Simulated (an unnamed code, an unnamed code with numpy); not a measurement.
# K2Se: band edges against volume, part 2 of 2

How does the volume move the gap of K2Se? The cell was relaxed beforehand at this level; its volume lies 8.4 % under that of the starting entry.

unnamed code; DFT LDA, scalar-relativistic, plane waves, PAW.

So far, gap on the ground-state mesh (eV): step 2 (tight relaxation) 2.07; step 5 (curvature at the band edges, V/V0 1.06) 1.95; step 8 (curvature at the band edges, V/V0 1.03) 2.01; step 10 (band mesh and path, V/V0 0.97) 2.14; step 11 (effective masses, V/V0 0.97) 2.14.

### 14. Curvature at the band edges, V/V0 0.94

Contents of input.yaml:

```yaml
crystal:
  lattice:
    - [0.0, 3.6512376697, 3.6512376697]
    - [3.6512376697, 0.0, 3.6512376697]
    - [3.6512376697, 3.6512376697, 0.0]
  atoms:
    - { symbol: K, position: [0.25, 0.25, 0.25] }
    - { symbol: K, position: [0.75, 0.75, 0.75] }
    - { symbol: Se, position: [0.0, 0.0, 0.0] }
kpoints:
  mp_grid: { grid: [6, 6, 6] }
hamiltonian:
  xc: lda
scf:
  occupations: { method: gaussian, width: 0.01 }
  n_extra_bands: 9
output:
  eigenvalues: true
  eigenstates:
    kpoints:
      - [0.0, 0.0, 0.0]
      - [0.0, 0.0046489, 0.0046489]
      - [0.0046489, 0.0, 0.0046489]
      - [0.0046489, 0.0046489, 0.0]
      - [0.003287269, 0.003287269, 0.006574538]
      - [-0.003287269, 0.003287269, 0.0]
      - [0.003287269, 0.006574538, 0.003287269]
      - [-0.003287269, 0.0, 0.003287269]
      [... 151 more points cut here ...]
checkpoint:
  read: start.run
  write: ck
  compress: false
  write_wavefunctions: false
  write_every: 100000
```

Run with:

```sh
dft run input.yaml --threads 4 --pin off --max-ram 8192MiB --backend cpu --events-out ev --progress --plain --runs-dir out
```

Wall time 4 s (4 threads of Arm Neoverse V1, shared host); peak memory 0.44 GiB; 15 s of CPU time.

Principal masses from central differences at 0.008 and 0.03 1/Å; none where several bands meet, where no mass tensor could be fitted or where the gap at the point is too small for a parabola. Band extrema:

| band | point | k1 | k2 | k3 | valleys in the zone | degeneracy | E - E_VBM (eV) | direct gap there (eV) | m1 (m_e) | m2 (m_e) | m3 (m_e) | DOS mass of one valley (m_e) | conductivity mass (m_e) | non-parabolicity (1/eV) |
| --- | --- | --- | --- | --- | --- | --- | --- | --- | --- | --- | --- | --- | --- | --- |
| conduction | Γ | 0 | 0 | 0 | 1 | 1 | 2.2 | 2.501 | 0.302 | 0.302 | 0.302 | 0.302 | 0.302 | - |
| conduction | X | 0 | -0.5 | -0.5 | 3 | 1 | 3.157 | 3.157 | 0.634 | 1.38 | 1.38 | 1.07 | 0.992 | - |
| valence | X | 0 | -0.5 | -0.5 | 3 | 2 | 0 | 3.157 | - | - | - | - | - | - |

At V/V0 = 0.94 the gap is 2.20 eV, from X to Γ, against 2.14 eV (X to Γ) at 0.97.

### 15. Another volume, V/V0 0.9

The cell differs from the one that the last finished run ended in (a 5.164 → 5.089 Å, b 5.164 → 5.089 Å, c 5.164 → 5.089 Å).

Contents of input.yaml:

```yaml
crystal:
  lattice:
    - [0.0, 3.5986945705, 3.5986945705]
    - [3.5986945705, 0.0, 3.5986945705]
    - [3.5986945705, 3.5986945705, 0.0]
  atoms:
    - { symbol: K, position: [0.25, 0.25, 0.25] }
    - { symbol: K, position: [0.75, 0.75, 0.75] }
    - { symbol: Se, position: [0.0, 0.0, 0.0] }
kpoints:
  mp_grid: { grid: [6, 6, 6] }
hamiltonian:
  xc: lda
scf:
  occupations: { method: gaussian, width: 0.02 }
output:
  forces: true
  stress: true
  eigenvalues: true
```

The job ended after 0.68 s (4 threads; peak memory 0.34 GiB).

The run ends at a pressure of 2.73 GPa.

### 16. Band mesh and path, V/V0 0.9

input.yaml, the sections that differ from step 15:

```yaml
kpoints:
  mp_grid: { grid: [6, 6, 6] }
  band_path:
    path:
      - [[0.0, 0.0, 0.0], [0.5, 0.0, 0.5], [0.625, 0.25, 0.625]]
      - [[0.375, 0.375, 0.75], [0.0, 0.0, 0.0], [0.5, 0.5, 0.5], [0.5, 0.25, 0.75], [0.5, 0.0, 0.5]]
    npoints: 8
scf:
  occupations: { method: gaussian, width: 0.01 }
  n_extra_bands: 9
output:
  eigenvalues: true
  boltztrap: { nscf_kmesh: [10, 10, 10] }
checkpoint:
  read: start.run
  write: ck
  compress: false
  write_wavefunctions: false
  write_every: 100000
# crystal, hamiltonian: as in step 15
```

Run time: 2.1 s. Hardware: 4 threads; peak memory 0.34 GiB.

### 17. Effective masses, V/V0 0.9

input.yaml, the sections that differ from step 16:

```yaml
kpoints:
  mp_grid: { grid: [6, 6, 6] }
output:
  eigenvalues: true
  eigenstates:
    kpoints:
      - [0.0, 0.0, 0.0]
      - [0.0, 0.004582, 0.004582]
      - [0.004582, 0.0, 0.004582]
      - [0.004582, 0.004582, 0.0]
      - [0.003239963, 0.003239963, 0.006479927]
      - [-0.003239963, 0.003239963, 0.0]
      - [0.003239963, 0.006479927, 0.003239963]
      - [-0.003239963, 0.0, 0.003239963]
      [... 151 more points cut here ...]
# crystal, hamiltonian, scf, checkpoint: as in step 16
```

The job ended after 4 s (4 threads; peak memory 0.43 GiB; 15 s of CPU time).

At V/V0 = 0.9 the gap is 2.29 eV, from X to Γ, against 2.20 eV (X to Γ) at 0.94.

### 18. Another volume, V/V0 0.85

The cell differs from the one that the last finished run ended in (a 5.089 → 4.993 Å, b 5.089 → 4.993 Å, c 5.089 → 4.993 Å).

Contents of input.yaml:

```yaml
crystal:
  lattice:
    - [0.0, 3.5307783972, 3.5307783972]
    - [3.5307783972, 0.0, 3.5307783972]
    - [3.5307783972, 3.5307783972, 0.0]
  atoms:
    - { symbol: K, position: [0.25, 0.25, 0.25] }
    - { symbol: K, position: [0.75, 0.75, 0.75] }
    - { symbol: Se, position: [0.0, 0.0, 0.0] }
kpoints:
  mp_grid: { grid: [6, 6, 6] }
hamiltonian:
  xc: lda
scf:
  occupations: { method: gaussian, width: 0.02 }
output:
  forces: true
  stress: true
  eigenvalues: true
  write_density: true
  write_potential: true
  elf: true
  volumetric_format: npy
```

It took 0.85 s on 4 threads; peak memory 0.34 GiB.

The run ends at a pressure of 4.78 GPa.

### 19. Band mesh and path, V/V0 0.85

input.yaml, the sections that differ from step 18:

```yaml
kpoints:
  mp_grid: { grid: [6, 6, 6] }
  band_path:
    path:
      - [[0.0, 0.0, 0.0], [0.5, 0.0, 0.5], [0.625, 0.25, 0.625]]
      - [[0.375, 0.375, 0.75], [0.0, 0.0, 0.0], [0.5, 0.5, 0.5], [0.5, 0.25, 0.75], [0.5, 0.0, 0.5]]
    npoints: 8
scf:
  occupations: { method: gaussian, width: 0.01 }
  n_extra_bands: 9
output:
  eigenvalues: true
  boltztrap: { nscf_kmesh: [10, 10, 10] }
checkpoint:
  read: start.run
  write: ck
  compress: false
  write_wavefunctions: false
  write_every: 100000
# crystal, hamiltonian: as in step 18
```

The job ended after 2.1 s (4 threads; peak memory 0.34 GiB).

### 20. Curvature at the band edges, V/V0 0.85

input.yaml, the sections that differ from step 19:

```yaml
kpoints:
  mp_grid: { grid: [6, 6, 6] }
output:
  eigenvalues: true
  eigenstates:
    kpoints:
      - [0.0, 0.0, 0.0]
      - [0.0, 0.004495527, 0.004495527]
      - [0.004495527, 0.0, 0.004495527]
      - [0.004495527, 0.004495527, 0.0]
      - [0.003178817, 0.003178817, 0.006357635]
      - [-0.003178817, 0.003178817, 0.0]
      - [0.003178817, 0.006357635, 0.003178817]
      - [-0.003178817, 0.0, 0.003178817]
      [... 151 more points cut here ...]
# crystal, hamiltonian, scf, checkpoint: as in step 19
```

Run time: 3.9 s. Hardware: 4 threads; peak memory 0.42 GiB; 14 s of CPU time.

Principal masses from central differences at 0.008 and 0.03 1/Å; none where several bands meet, where no mass tensor could be fitted or where the gap at the point is too small for a parabola. Band extrema:

| band | point | k1 | k2 | k3 | valleys in the zone | degeneracy | E - E_VBM (eV) | direct gap there (eV) | m1 (m_e) | m2 (m_e) | m3 (m_e) | DOS mass of one valley (m_e) | conductivity mass (m_e) | non-parabolicity (1/eV) |
| --- | --- | --- | --- | --- | --- | --- | --- | --- | --- | --- | --- | --- | --- | --- |
| conduction | Γ | 0 | 0 | 0 | 1 | 1 | 2.409 | 2.864 | 0.304 | 0.304 | 0.304 | 0.304 | 0.304 | - |
| conduction | X | 0 | -0.5 | -0.5 | 3 | 1 | 3.086 | 3.086 | 0.59 | 1.55 | 1.55 | 1.12 | 1 | - |
| valence | X | 0 | -0.5 | -0.5 | 3 | 2 | 0 | 3.086 | - | - | - | - | - | - |

At V/V0 = 0.85 the gap is 2.41 eV, from X to Γ, against 2.29 eV (X to Γ) at 0.9.

### 21. The series

This step: DFT LDA, scalar-relativistic, plane waves, PAW (unnamed code with numpy post-processing).

Series, by row:

| V/V0 | pressure (GPa) | gap (eV) | VBM | CBM | electron conductivity mass (m_e) | hole conductivity mass (m_e) |
| --- | --- | --- | --- | --- | --- | --- |
| 1.06 | -1.05 | 1.955 | X | Γ | 0.301 | 16.9 |
| 1.03 | -0.57 | 2.013 | X | Γ | 0.301 | 14.6 |
| 0.97 | 0.66 | 2.135 | X | Γ | 0.301 | 10.3 |
| 0.94 | 1.45 | 2.2 | X | Γ | 0.302 | 8.64 |
| 0.9 | 2.73 | 2.29 | X | Γ | 0.303 | 6.83 |
| 0.85 | 4.78 | 2.409 | X | Γ | 0.304 | 5.16 |

The gap by pressure:

| pressure (GPa) | gap (eV) |
| --- | --- |
| -1.05 | 1.95 |
| -0.57 | 2.01 |
| 0.66 | 2.14 |
| 1.45 | 2.20 |
| 2.73 | 2.29 |
| 4.78 | 2.41 |

### 22. What came out

```json
{"V/V0, first and last": "1.06 and 0.85", "pressure (GPa), first and last": "-1.05 and 4.78", "gap (eV), first and last": "1.955 and 2.409", "electron conductivity mass (m_e), first and last": "0.301 and 0.304", "hole conductivity mass (m_e), first and last": "16.9 and 5.16"}
```

What this shows: A parabola through the 4 points from -1.1 to 1.4 GPa with the conduction minimum at Γ gives a gap of 2.07 eV and a slope of 102 meV/GPa at zero pressure. The gap opens with pressure over the whole range. A real crystal may change phase within this range. Semilocal functionals usually give gaps that are too small, and light masses that are too light along with them. Spin–orbit coupling is left out, which can shift and split bands of the heavier elements.

[Launcher and loader lines and one remark on files are left out of these logs.]

[Logs are printed without paths, hosts, clocks, repeated set-up lines and the standing remarks that a program may print on its own settings, such as how far it seeks lower states.]

[Hosts, paths, dates, database ids (printed as entryN), source tags and the programs' standing remarks are cut or masked in the printed files.]
